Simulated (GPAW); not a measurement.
## SnS: G0W0 on several meshes in GPAW

How does the mesh move the gap of SnS?

Main program and level: GPAW 26.7.0; PBE and many-body steps on it, plane waves.

Most raw output is cut from this account.

## (1) Starting point

The cell holds 4 atoms: 2 Sn and 2 S. Cell: a = 3.987 Å, b = 4.334 Å, c = 13.900 Å, α = 90.0°, β = 90.0°, γ = 90.0°. It derives from SnS. Vacuum lies along c.

Structure file:

```cif
data_structure
_symmetry_space_group_name_H-M 'P 1'
_symmetry_Int_Tables_number 1
_cell_length_a 3.9870
_cell_length_b 4.3340
_cell_length_c 13.9000
_cell_angle_alpha 90.000
_cell_angle_beta 90.000
_cell_angle_gamma 90.000
_cell_volume 240.19
loop_
_atom_site_label
_atom_site_type_symbol
_atom_site_fract_x
_atom_site_fract_y
_atom_site_fract_z
_atom_site_occupancy
Sn1 Sn 0.25000 0.38020 0.39477 1
Sn2 Sn 0.75000 0.88020 0.60523 1
S3 S 0.25000 0.47930 0.58122 1
S4 S 0.75000 0.97930 0.41878 1
```

## (2) Empty states on the mesh, 6×4×1 mesh, 263 bands

This step: GPAW 26.7.0; DFT, PBE, plane waves, PAW.

The sums over transitions need many empty states on a uniform mesh; this step solves for them.

File run.py:

```python
import json
import numpy as np
from gpaw.mpi import world
from gpaw import GPAW

calc = GPAW('gs.gpw').fixed_density(kpts={'size': (6, 4, 1), 'gamma': True},
    nbands=306,
    convergence={'bands': 263},
    update_fermi_level=True,
    txt='nscf.txt')
calc.write('full.gpw', mode='all')
res = {}
kpts = calc.get_ibz_k_points()
res['kpts'] = kpts
res['eigenvalues'] = [calc.get_eigenvalues(kpt=k) for k in range(len(kpts))]
res['n_electrons'] = calc.get_number_of_electrons()

if world.rank == 0:
    with open('result.json', 'w') as f:
        json.dump(res, f, default=lambda x: x.tolist())
```

Command:

```console
mpirun -n 8 gpaw python run.py
```

The job ended after 4 min (8 MPI ranks of Arm Neoverse V1, shared host; peak memory 2.5 GiB).

Numbers from this step:

```
gap                                                           : 1.639 eV
k of the valence top                                          : 0, 0, 0
k of the conduction bottom                                    : 0, 0, 0
least direct gap                                              : 1.639 eV
k points computed                                             : 14
lowest point of the top converged band, above the valence top : 56.0822 eV
```

On this mesh the gap is 1.639 eV.

## (3) 6×4×1

Now the one-shot GW correction: screening in the RPA, then the self-energy of the levels asked for.

This step: G0W0 on PBE, plane waves, PAW.

File run.py:

```python
import json
import numpy as np
from gpaw.mpi import world
from gpaw.response.g0w0 import G0W0

gw = G0W0('full.gpw',
    filename='gw',
    kpts=[0],
    bands=(18, 22),
    ecut=36,
    nbands=117,
    truncation='2D',
    integrate_gamma='sphere',
    q0_correction=True,
    frequencies={'type': 'nonlinear', 'domega0': 0.15, 'omega2': 15.0},
    eta=0.1,
    nblocksmax=True)
gw.calculate()
res = {mode: {k: v for k, v in r.items() if k != 'sigma_eskwn'}
       for mode, r in gw.all_results.items()}

if world.rank == 0:
    with open('result.json', 'w') as f:
        json.dump(res, f, default=lambda x: x.tolist())
```

Command:

```console
mpirun -n 8 gpaw python run.py
```

The job ended after 2.7 min (8 MPI ranks; peak memory 2.8 GiB; 16 min of CPU time).

This step gave:

```
G0W0 gap on the points computed              : 2.449 eV
least direct G0W0 gap on the computed points : 2.449 eV
Z at the valence top                         : 0.7382
Z at the conduction bottom                   : 0.7738
starting gap on the mesh                     : 1.639 eV
k of the valence top                         : 0, 0, 0
k of the conduction bottom                   : 0, 0, 0
```

The gap on the mesh goes from 1.64 eV to 2.45 eV, a correction of +0.81 eV.

## (4) Empty states on the mesh, 4×4×1 mesh, 127 bands

This step: DFT, PBE, plane waves, PAW.

File run.py:

```python
import json
import numpy as np
from gpaw.mpi import world
from gpaw import GPAW

calc = GPAW('gs.gpw').fixed_density(kpts={'size': (4, 4, 1), 'gamma': True},
    nbands=148,
    convergence={'bands': 127},
    update_fermi_level=True,
    txt='nscf.txt')
calc.write('full.gpw', mode='all')
res = {}
kpts = calc.get_ibz_k_points()
res['kpts'] = kpts
res['eigenvalues'] = [calc.get_eigenvalues(kpt=k) for k in range(len(kpts))]
res['n_electrons'] = calc.get_number_of_electrons()

if world.rank == 0:
    with open('result.json', 'w') as f:
        json.dump(res, f, default=lambda x: x.tolist())
```

Command:

```console
mpirun -n 8 gpaw python run.py
```

Run time: 60 s. Hardware: 8 MPI ranks; peak memory 1.5 GiB.

This step gave:

```yaml
gap: 1.639 eV
k_of_the_valence_top: 0, 0, 0
k_of_the_conduction_bottom: 0, 0, 0
least_direct_gap: 1.639 eV
k_points_computed: 10
lowest_point_of_the_top_converged_band_above_the_valence_top: 31.78 eV
```

On this mesh the gap is 1.639 eV.

## (5) 4×4×1

This step: G0W0 on PBE, plane waves, PAW.

File run.py:

```python
import json
import numpy as np
from gpaw.mpi import world
from gpaw.response.g0w0 import G0W0

gw = G0W0('full.gpw',
    filename='gw',
    kpts=[0],
    bands=(18, 22),
    ecut=36,
    nbands=117,
    truncation='2D',
    integrate_gamma='sphere',
    q0_correction=True,
    frequencies={'type': 'nonlinear', 'domega0': 0.15, 'omega2': 15.0},
    eta=0.1,
    nblocksmax=True)
gw.calculate()
res = {mode: {k: v for k, v in r.items() if k != 'sigma_eskwn'}
       for mode, r in gw.all_results.items()}

if world.rank == 0:
    with open('result.json', 'w') as f:
        json.dump(res, f, default=lambda x: x.tolist())
```

Command:

```console
mpirun -n 8 gpaw python run.py
```

It took 70 s on 8 MPI ranks; peak memory 2.7 GiB; 8 min of CPU time.

This step gave:

```yaml
g0w0_gap_on_the_points_computed: 2.493 eV
least_direct_g0w0_gap_on_the_computed_points: 2.493 eV
z_at_the_valence_top: 0.7394
z_at_the_conduction_bottom: 0.7733
starting_gap_on_the_mesh: 1.639 eV
k_of_the_valence_top: 0, 0, 0
k_of_the_conduction_bottom: 0, 0, 0
```

Against G0W0 in GPAW (6×4×1 mesh, 117 bands, screening to 36 eV, full frequency, Hilbert transform), the gap moves by +0.044 eV.

## (6) The runs together

Times are wall times on 8 MPI ranks of Arm Neoverse V1, shared host. The host was busy with other work, so they are no guide to cost.

```
  run   mesh  bands  screening cutoff (eV)  DFT gap (eV)  gap on the mesh (eV)  direct (eV)     time
6×4×1  6×4×1    117                     36         1.639                 2.449        2.449  2.7 min
4×4×1  4×4×1    117                     36         1.639                 2.493        2.493     70 s
```

## (7) Results

| Quantity | Value |
| --- | --- |
| 6×4×1 | 2.449 eV |
| 4×4×1 | 2.493 eV |
| known limits | not at the basis limit; no spin-orbit coupling |

4×4×1: +0.044 eV against 6×4×1. Bands and cutoff are finite, so the gap is not at the basis limit. The miss can reach some tenths of an eV and take either sign; the mesh is an error of its own. These stock PAW sets were not made for GW. In the G0W0 runs levels were corrected at 1 k point alone, so a gap called «on the mesh» is the least over those, and an edge elsewhere would be missed. A denser mesh or path gives a starting gap of 1.52 eV: the GW mesh misses a band edge, so its gaps are not the fundamental one. Mesh or cutoff lie under what a gap needs, so these runs test behaviour and cost; their gaps are not to be quoted. The many-body steps are scalar-relativistic: spin-orbit coupling is not in them.

[Paths, hosts, dates, memory and timing lines, banners, echoed tables and standing remarks are left out of the program output.]

[Logs are printed without paths, hosts, clocks, repeated set-up lines and the standing remarks that a program may print on its own settings, such as how far it seeks lower states.]

[Runs of the session that timed out or met a known fault of the program may be left out.]

[Hosts, paths, dates, database ids (printed as entryN), source tags and the programs' standing remarks are cut or masked in the printed files.]
